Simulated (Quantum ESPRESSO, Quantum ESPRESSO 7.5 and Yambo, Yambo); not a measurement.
# Quasiparticle gap of SnS2 (Berndtite-2T) in Yambo

Wanted: ground state, empty states, screening and self-energy for SnS2 (Berndtite-2T).

Program: Quantum ESPRESSO 7.5 and Yambo 5.3.0. Level of theory: PBE and many-body steps on it, plane waves. Results are calculated unless marked as measured.

The database entry behind the starting cell differs from later determinations by our own check (c about 0.5 % short), so it need not match the best structure at ambient conditions.

## 1. The starting structure

Symmetry: P-3m1, No. 164, trigonal system. Conventional cell: a = 3.639 Å, b = 3.639 Å, c = 5.868 Å, α = 90.00°, β = 90.00°, γ = 120.00°. Nearest to Sn lie 6 S at 2.56 Å. Nearest to S lie 3 Sn at 2.56 Å. Farther neighbours and most contacts between anions are not listed.

The cell and positions come from the Crystallography Open Database and are kept as given unless a step says otherwise.

## 2. Ground state

This step: Quantum ESPRESSO 7.5; DFT, PBE, plane waves, norm-conserving pseudopotentials.

The ground-state density comes first.

Contents of pw.in:

```
&control
  calculation = 'scf'
  prefix = 'x'
  outdir = 'o'
  pseudo_dir = 'pseudo'
/
&system
  ibrav = 0
  nat = 3
  ntyp = 2
  ecutwfc = 84.0
  nbnd = 22
  force_symmorphic = .true.
/
&electrons
  conv_thr = 1e-10
  electron_maxstep = 80
  mixing_beta = 0.5
/
ATOMIC_SPECIES
  Sn 118.71 Sn.upf
  S 32.06 S.upf
CELL_PARAMETERS angstrom
  3.6390000000 -0.0000000000 0.0000000000
  -1.8195000000 3.1514664444 0.0000000000
  0.0000000000 0.0000000000 5.8680000000
ATOMIC_POSITIONS crystal
  Sn 0.0000000000 0.0000000000 0.0000000000
  S 0.3333333333 0.6666666667 0.2500000000
  S 0.6666666667 0.3333333333 0.7500000000
K_POINTS automatic
  6 6 4 0 0 0
```

The run is started by

```bash
OMP_NUM_THREADS=1 mpirun -n 4 pw.x -nk 4 -in pw.in > pw.out
```

The log of the run:

```text
Program PWSCF v.7.5 starts

     This program is part of the open-source Quantum ESPRESSO suite
     for quantum simulation of materials; please cite
         "P. Giannozzi et al., J. Phys.:Condens. Matter 21 395502 (2009);
         "P. Giannozzi et al., J. Phys.:Condens. Matter 29 465901 (2017);
         "P. Giannozzi et al., J. Chem. Phys. 152 154105 (2020);
     in publications or presentations arising from this work. More details at
     Message from routine setup:
     using ibrav=0 with symmetry is DISCOURAGED, use correct ibrav instead

     G-vector sticks info

     bravais-lattice index     =            0
     lattice parameter (alat)  =       6.8767  a.u.
     unit-cell volume          =     454.1313 (a.u.)^3
     number of atoms/cell      =            3
     number of atomic types    =            2
     number of electrons       =        34.00
     number of Kohn-Sham states=           22
     kinetic-energy cutoff     =      84.0000  Ry
     charge density cutoff     =     336.0000  Ry
     scf convergence threshold =      1.0E-10
     mixing beta               =       0.5000
     number of iterations used =            8  plain     mixing
     Exchange-correlation= PBE
                           (   1   4   3   4   0   0   0)

     celldm(1)=   6.876713  celldm(2)=   0.000000  celldm(3)=   0.000000
     celldm(4)=   0.000000  celldm(5)=   0.000000  celldm(6)=   0.000000

     crystal axes: (cart. coord. in units of alat)
               a(1) = (   1.000000  -0.000000   0.000000 )
               a(2) = (  -0.500000   0.866025   0.000000 )
               a(3) = (   0.000000   0.000000   1.612531 )

     reciprocal axes: (cart. coord. in units 2 pi/alat)
               b(1) = (  1.000000  0.577350 -0.000000 )
               b(2) = (  0.000000  1.154701 -0.000000 )
               b(3) = ( -0.000000 -0.000000  0.620143 )
     Pseudo is Norm-conserving + core correction, Zval = 22.0
     Generated using ONCVPSP code by D. R. Hamann
     Using radial grid of 1628 points,  6 beta functions with:
     Pseudo is Norm-conserving + core correction, Zval =  6.0
     Generated using ONCVPSP code by D. R. Hamann
     Using radial grid of 1146 points,  6 beta functions with:
     Sn               22.00   118.71000     Sn( 1.00)
     S                 6.00    32.06000     S ( 1.00)

     12 Sym. Ops., with inversion, found

   Cartesian axes

     site n.     atom                  positions (alat units)
         1        Sn     tau(   1) = (   0.0000000   0.0000000   0.0000000  )
         2        S      tau(   2) = (  -0.0000000   0.5773503   0.4031327  )
         3        S      tau(   3) = (   0.5000000   0.2886751   1.2093982  )

     number of k points=    24
                       cart. coord. in units 2pi/alat
        k(    1) = (   0.0000000   0.0000000   0.0000000), wk =   0.0138889
        k(    2) = (   0.0000000   0.0000000   0.1550358), wk =   0.0277778
        k(    3) = (   0.0000000   0.0000000  -0.3100716), wk =   0.0138889
        k(    4) = (   0.0000000   0.1924501   0.0000000), wk =   0.0833333
        k(    5) = (   0.0000000   0.1924501   0.1550358), wk =   0.0833333
        k(    6) = (   0.0000000   0.1924501  -0.3100716), wk =   0.0833333
        k(    7) = (   0.0000000   0.3849002   0.0000000), wk =   0.0833333
        k(    8) = (   0.0000000   0.3849002   0.1550358), wk =   0.0833333
        k(    9) = (   0.0000000   0.3849002  -0.3100716), wk =   0.0833333
        k(   10) = (   0.0000000  -0.5773503   0.0000000), wk =   0.0416667
     [... 12 further rows ...]
        k(   23) = (   0.0000000   0.3849002  -0.1550358), wk =   0.0833333
        k(   24) = (  -0.1666667   0.4811252  -0.1550358), wk =   0.1666667

     Dense  grid:    47183 G-vectors     FFT dimensions: (  45,  45,  72)

     Initial potential from superposition of free atoms

     starting charge      33.9984, renormalised to      34.0000
     Starting wfcs are   21 randomized atomic wfcs +    1 random wfcs

     per-process dynamical memory:    48.2 Mb

     Self-consistent Calculation

     iteration #  1     ecut=    84.00 Ry     beta= 0.50

     Threshold (ethr) on eigenvalues was too large:
     Diagonalizing with lowered threshold

     total energy              =    -487.33129895 Ry
     estimated scf accuracy    <       0.13143314 Ry

     iteration #  2     ecut=    84.00 Ry     beta= 0.50

     total energy              =    -487.35729137 Ry
     estimated scf accuracy    <       0.02660001 Ry

     iteration #  3     ecut=    84.00 Ry     beta= 0.50

     total energy              =    -487.36312290 Ry
     estimated scf accuracy    <       0.00331319 Ry

     iteration #  4     ecut=    84.00 Ry     beta= 0.50

     total energy              =    -487.36349104 Ry
     estimated scf accuracy    <       0.00036533 Ry

     iteration #  5     ecut=    84.00 Ry     beta= 0.50

     total energy              =    -487.36350682 Ry
     estimated scf accuracy    <       0.00001520 Ry

     iteration #  6     ecut=    84.00 Ry     beta= 0.50

     total energy              =    -487.36351066 Ry
     estimated scf accuracy    <       0.00000092 Ry

     iteration #  7     ecut=    84.00 Ry     beta= 0.50

     total energy              =    -487.36351091 Ry
     estimated scf accuracy    <       0.00000013 Ry

     iteration #  8     ecut=    84.00 Ry     beta= 0.50

     total energy              =    -487.36351093 Ry
     estimated scf accuracy    <       0.00000002 Ry

     iteration #  9     ecut=    84.00 Ry     beta= 0.50

     total energy              =    -487.36351093 Ry
     estimated scf accuracy    <          6.8E-09 Ry

     iteration # 10     ecut=    84.00 Ry     beta= 0.50

     End of self-consistent calculation

          k = 0.0000 0.0000 0.0000 (  5871 PWs)   bands (ev):

  -121.3885 -77.1682 -77.1682 -77.1628 -13.4125 -13.4125 -13.3696 -13.3415
   -13.3415  -6.3032  -4.2118   1.9085   6.9239   6.9239   7.1953   7.1953
     7.5815   9.5483  11.2364  13.0167  13.0167  16.4766

          k = 0.0000 0.0000 0.1550 (  5864 PWs)   bands (ev):

  -121.3885 -77.1682 -77.1682 -77.1628 -13.4124 -13.4124 -13.3697 -13.3413
   -13.3413  -6.2234  -4.3961   2.3794   6.5715   6.8720   6.8720   7.2724
     7.2724  10.2393  11.2805  12.8809  12.8809  16.4896

          k = 0.0000 0.0000-0.3101 (  5900 PWs)   bands (ev):

  -121.3886 -77.1682 -77.1682 -77.1629 -13.4125 -13.4125 -13.3697 -13.3419
   -13.3419  -6.1292  -4.5874   3.0097   5.6304   6.8353   6.8353   7.3348
     7.3348  10.7054  11.3168  12.7537  12.7537  16.3353

          k = 0.0000 0.1925 0.0000 (  5881 PWs)   bands (ev):

     [... further k-points ...]

     highest occupied, lowest unoccupied level (ev):     7.5815    9.0421

!    total energy              =    -487.36351093 Ry
     estimated scf accuracy    <          8.7E-11 Ry

     The total energy is the sum of the following terms:
     one-electron contribution =    -398.11651145 Ry
     hartree contribution      =     200.79521456 Ry
     xc contribution           =     -66.83216928 Ry
     ewald contribution        =    -223.21004476 Ry

     convergence has been achieved in  10 iterations

     XML data file, charge density, pseudopotentials, collected wavefunctions

=------------------------------------------------------------------------------=
   JOB DONE.
=------------------------------------------------------------------------------=
```

Run time: 17 s. Hardware: 4 MPI ranks of Arm Neoverse V1, shared host; peak memory 0.36 GiB; 66 s of CPU time.

This step gave:

* total energy: -6630.9184 eV
* gap: 1.461 eV
* k of the valence top: 0, 0, 0
* k of the conduction bottom: 0, -0.5, 0.25
* least direct gap: 1.946 eV

The gap is indirect, with the least direct gap 0.49 eV higher.

## 3. Bands along the symmetry lines

Levels along a band path, at the cheap level, show where the edges lie and whether the meshes to come will hold them.

Contents of pw.in:

```
&control
  calculation = 'bands'
  prefix = 'x'
  outdir = 'o'
  pseudo_dir = 'pseudo'
/
&system
  ibrav = 0
  nat = 3
  ntyp = 2
  ecutwfc = 84.0
  nbnd = 23
  force_symmorphic = .true.
/
&electrons
  conv_thr = 1e-9
  electron_maxstep = 80
  diago_full_acc = .true.
  diago_thr_init = 5e-6
/
ATOMIC_SPECIES
  Sn 118.71 Sn.upf
  S 32.06 S.upf
CELL_PARAMETERS angstrom
  3.6390000000 -0.0000000000 0.0000000000
  -1.8195000000 3.1514664444 0.0000000000
  0.0000000000 0.0000000000 5.8680000000
ATOMIC_POSITIONS crystal
  Sn 0.0000000000 0.0000000000 0.0000000000
  S 0.3333333333 0.6666666667 0.2500000000
  S 0.6666666667 0.3333333333 0.7500000000
K_POINTS crystal
  75
  0.00000000 0.00000000 0.00000000 1
  0.06250000 0.00000000 0.00000000 1
  0.12500000 0.00000000 0.00000000 1
  0.18750000 0.00000000 0.00000000 1
  0.25000000 0.00000000 0.00000000 1
  0.31250000 0.00000000 0.00000000 1
  0.37500000 0.00000000 0.00000000 1
  0.43750000 0.00000000 0.00000000 1
  0.50000000 0.00000000 0.00000000 1
  0.47916667 0.04166667 0.00000000 1
  0.45833333 0.08333333 0.00000000 1
  0.43750000 0.12500000 0.00000000 1
  0.41666666 0.16666666 0.00000000 1
  0.39583333 0.20833333 0.00000000 1
  0.37500000 0.25000000 0.00000000 1
  0.35416666 0.29166666 0.00000000 1
  0.33333333 0.33333333 0.00000000 1
  0.29166666 0.29166666 0.00000000 1
  0.25000000 0.25000000 0.00000000 1
  0.20833333 0.20833333 0.00000000 1
  0.16666666 0.16666666 0.00000000 1
  0.12500000 0.12500000 0.00000000 1
  0.08333333 0.08333333 0.00000000 1
  0.04166667 0.04166667 0.00000000 1
  0.00000000 0.00000000 0.00000000 1
  0.00000000 0.00000000 0.06250000 1
  0.00000000 0.00000000 0.12500000 1
  0.00000000 0.00000000 0.18750000 1
  0.00000000 0.00000000 0.25000000 1
  0.00000000 0.00000000 0.31250000 1
  0.00000000 0.00000000 0.37500000 1
  0.00000000 0.00000000 0.43750000 1
  0.00000000 0.00000000 0.50000000 1
  0.06250000 0.00000000 0.50000000 1
  0.12500000 0.00000000 0.50000000 1
  0.18750000 0.00000000 0.50000000 1
  0.25000000 0.00000000 0.50000000 1
  0.31250000 0.00000000 0.50000000 1
  0.37500000 0.00000000 0.50000000 1
  0.43750000 0.00000000 0.50000000 1
  0.50000000 0.00000000 0.50000000 1
  0.47916667 0.04166667 0.50000000 1
  0.45833333 0.08333333 0.50000000 1
  0.43750000 0.12500000 0.50000000 1
  0.41666666 0.16666666 0.50000000 1
  0.39583333 0.20833333 0.50000000 1
  0.37500000 0.25000000 0.50000000 1
  0.35416666 0.29166666 0.50000000 1
  0.33333333 0.33333333 0.50000000 1
  0.29166666 0.29166666 0.50000000 1
  0.25000000 0.25000000 0.50000000 1
  0.20833333 0.20833333 0.50000000 1
  0.16666666 0.16666666 0.50000000 1
  0.12500000 0.12500000 0.50000000 1
  0.08333333 0.08333333 0.50000000 1
  0.04166667 0.04166667 0.50000000 1
  0.00000000 0.00000000 0.50000000 1
  0.50000000 0.00000000 0.50000000 1
  0.50000000 0.00000000 0.43750000 1
  0.50000000 0.00000000 0.37500000 1
  0.50000000 0.00000000 0.31250000 1
  0.50000000 0.00000000 0.25000000 1
  0.50000000 0.00000000 0.18750000 1
  0.50000000 0.00000000 0.12500000 1
  0.50000000 0.00000000 0.06250000 1
  0.50000000 0.00000000 0.00000000 1
  0.33333333 0.33333333 0.50000000 1
  0.33333333 0.33333333 0.43750000 1
  0.33333333 0.33333333 0.37500000 1
  0.33333333 0.33333333 0.31250000 1
  0.33333333 0.33333333 0.25000000 1
  0.33333333 0.33333333 0.18750000 1
  0.33333333 0.33333333 0.12500000 1
  0.33333333 0.33333333 0.06250000 1
  0.33333333 0.33333333 0.00000000 1
```

The log of the run:

```text
[banner, memory and clock lines left out]
Program PWSCF v.7.5 starts

     Atomic positions and unit cell read from directory:
     o/x.save/

     Message from routine setup:
     using ibrav=0 with symmetry is DISCOURAGED, use correct ibrav instead

     G-vector sticks info

     bravais-lattice index     =            0
     lattice parameter (alat)  =       6.8767  a.u.
     unit-cell volume          =     454.1313 (a.u.)^3
     number of atoms/cell      =            3
     number of atomic types    =            2
     number of electrons       =        34.00
     number of Kohn-Sham states=           23
     kinetic-energy cutoff     =      84.0000  Ry
     charge density cutoff     =     336.0000  Ry
     Exchange-correlation= PBE
                           (   1   4   3   4   0   0   0)

     celldm(1)=   6.876713  celldm(2)=   0.000000  celldm(3)=   0.000000
     celldm(4)=   0.000000  celldm(5)=   0.000000  celldm(6)=   0.000000

     crystal axes: (cart. coord. in units of alat)
               a(1) = (   1.000000  -0.000000   0.000000 )
               a(2) = (  -0.500000   0.866025   0.000000 )
               a(3) = (   0.000000   0.000000   1.612531 )

     reciprocal axes: (cart. coord. in units 2 pi/alat)
               b(1) = (  1.000000  0.577350 -0.000000 )
               b(2) = (  0.000000  1.154701 -0.000000 )
               b(3) = ( -0.000000 -0.000000  0.620143 )
     Pseudo is Norm-conserving + core correction, Zval = 22.0
     Generated using ONCVPSP code by D. R. Hamann
     Using radial grid of 1628 points,  6 beta functions with:
     Pseudo is Norm-conserving + core correction, Zval =  6.0
     Generated using ONCVPSP code by D. R. Hamann
     Using radial grid of 1146 points,  6 beta functions with:
     Sn               22.00   118.71000     Sn( 1.00)
     S                 6.00    32.06000     S ( 1.00)

     12 Sym. Ops., with inversion, found

   Cartesian axes

     site n.     atom                  positions (alat units)
         1        Sn     tau(   1) = (   0.0000000   0.0000000   0.0000000  )
         2        S      tau(   2) = (  -0.0000000   0.5773503   0.4031327  )
         3        S      tau(   3) = (   0.5000000   0.2886751   1.2093982  )

     number of k points=    75
                       cart. coord. in units 2pi/alat
        k(    1) = (   0.0000000   0.0000000   0.0000000), wk =   0.0266667
        k(    2) = (   0.0625000   0.0360844   0.0000000), wk =   0.0266667
        k(    3) = (   0.1250000   0.0721688   0.0000000), wk =   0.0266667
[...]
[... 63 further rows ...]
        k(   74) = (   0.3333333   0.5773503   0.0387589), wk =   0.0266667
        k(   75) = (   0.3333333   0.5773503   0.0000000), wk =   0.0266667

     Dense  grid:    47183 G-vectors     FFT dimensions: (  45,  45,  72)

     The potential is recalculated from file :
     o/x.save/charge-density

     Starting wfcs are   21 randomized atomic wfcs +    2 random wfcs

     Band Structure Calculation

     End of band structure calculation

          k = 0.0000 0.0000 0.0000 (  5871 PWs)   bands (ev):

  -121.3886 -77.1682 -77.1682 -77.1628 -13.4125 -13.4125 -13.3696 -13.3415
   -13.3415  -6.3032  -4.2119   1.9085   6.9238   6.9238   7.1953   7.1953
     7.5815   9.5483  11.2364  13.0167  13.0167  16.4765  17.0501

          k = 0.0625 0.0361 0.0000 (  5873 PWs)   bands (ev):

  -121.3886 -77.1682 -77.1682 -77.1628 -13.4149 -13.4100 -13.3681 -13.3433
[...]
7.5865   9.8361  11.4863  12.8804  13.1038  16.5599  16.6899

          k = 0.1250 0.0722 0.0000 (  5883 PWs)   bands (ev):

[...]
7.5691  10.3279  11.9323  12.7927  13.3271  15.9080  16.7242

[...]
k = 0.3333 0.5774 0.0388 (  5928 PWs)   bands (ev):

[...]
6.1932   9.6522  14.4932  14.4932  15.3023  15.4756  16.5545

          k = 0.3333 0.5774 0.0000 (  5934 PWs)   bands (ev):

  -121.3886 -77.1687 -77.1687 -77.1628 -13.4358 -13.4358 -13.3425 -13.3425
   -13.3173  -3.7851  -3.7851   0.3551   3.9844   3.9844   4.3318   6.1488
     6.1488   9.6163  14.5720  14.5721  15.3350  15.4472  16.5130

     XML data file, pseudopotentials, collected wavefunctions
```

Run time: 13 s. Hardware: 4 MPI ranks; peak memory 0.29 GiB.

This step gave:

```yaml
gap: 1.418 eV
k_of_the_valence_top: 0.0417, 0.0417, 0
k_of_the_conduction_bottom: 0.5, 0, 0.3125
least_direct_gap: 1.946 eV
```

The gap is 1.418 eV, −0.043 eV from the run before at this level.

Electronic bands along the path, in eV, zero at the top of the highest filled band:

```
    point  band 14  band 15  band 16  band 17  band 18  band 19  band 20  band 21
        Γ    -0.67    -0.39    -0.39    -0.01     1.96     3.65     5.43     5.43
  halfway    -2.21    -1.90    -0.20    -0.17     2.61     4.70     6.16     6.31
        M    -2.78    -2.59    -1.06    -0.32     1.71     4.47     5.91     6.11
  halfway    -3.22    -2.74    -1.21    -1.11     2.10     5.81     6.07     6.77
        K    -3.61    -3.26    -1.44    -1.44     2.03     6.98     6.98     7.75
  halfway    -3.33    -1.31    -1.19    -0.17     2.78     5.72     5.78     6.45
        Γ    -0.67    -0.39    -0.39    -0.01     1.96     3.65     5.43     5.43
  halfway    -0.72    -0.72    -0.32    -0.32     2.65     3.69     5.29     5.29
        A    -0.75    -0.75    -0.25    -0.25     3.12     3.73     5.16     5.16
  halfway    -1.75    -1.64    -1.34    -0.42     2.35     5.14     6.28     6.41
        L    -2.43    -1.84    -0.76    -0.67     1.49     4.69     5.53     6.34
  halfway    -3.48    -2.62    -0.59    -0.41     2.37     5.20     5.92     6.28
        H    -4.13    -3.64    -0.37    -0.37     3.07     5.36     5.36     7.09
  halfway    -2.65    -1.77    -0.88    -0.78     2.77     5.35     6.35     6.43
        A    -0.75    -0.75    -0.25    -0.25     3.12     3.73     5.16     5.16
jump to L    -2.43    -1.84    -0.76    -0.67     1.49     4.69     5.53     6.34
  halfway    -2.52    -2.38    -0.74    -0.49     1.45     4.56     6.22     6.50
        M    -2.78    -2.59    -1.06    -0.32     1.71     4.47     5.91     6.11
jump to H    -4.13    -3.64    -0.37    -0.37     3.07     5.36     5.36     7.09
  halfway    -3.90    -3.45    -0.89    -0.89     2.52     6.10     6.10     7.43
        K    -3.61    -3.26    -1.44    -1.44     2.03     6.98     6.98     7.75
```

[end of part 1 of 3]

[Paths, hosts, dates, memory and timing lines, banners, echoed tables and standing remarks are left out of the program output.]

[Logs are printed without paths, hosts, clocks, repeated set-up lines and the standing remarks that a program may print on its own settings, such as how far it seeks lower states.]

[Runs of the session that timed out or met a known fault of the program may be left out.]

[Hosts, paths, dates, database ids (printed as entryN), source tags and the programs' standing remarks are cut or masked in the printed files.]
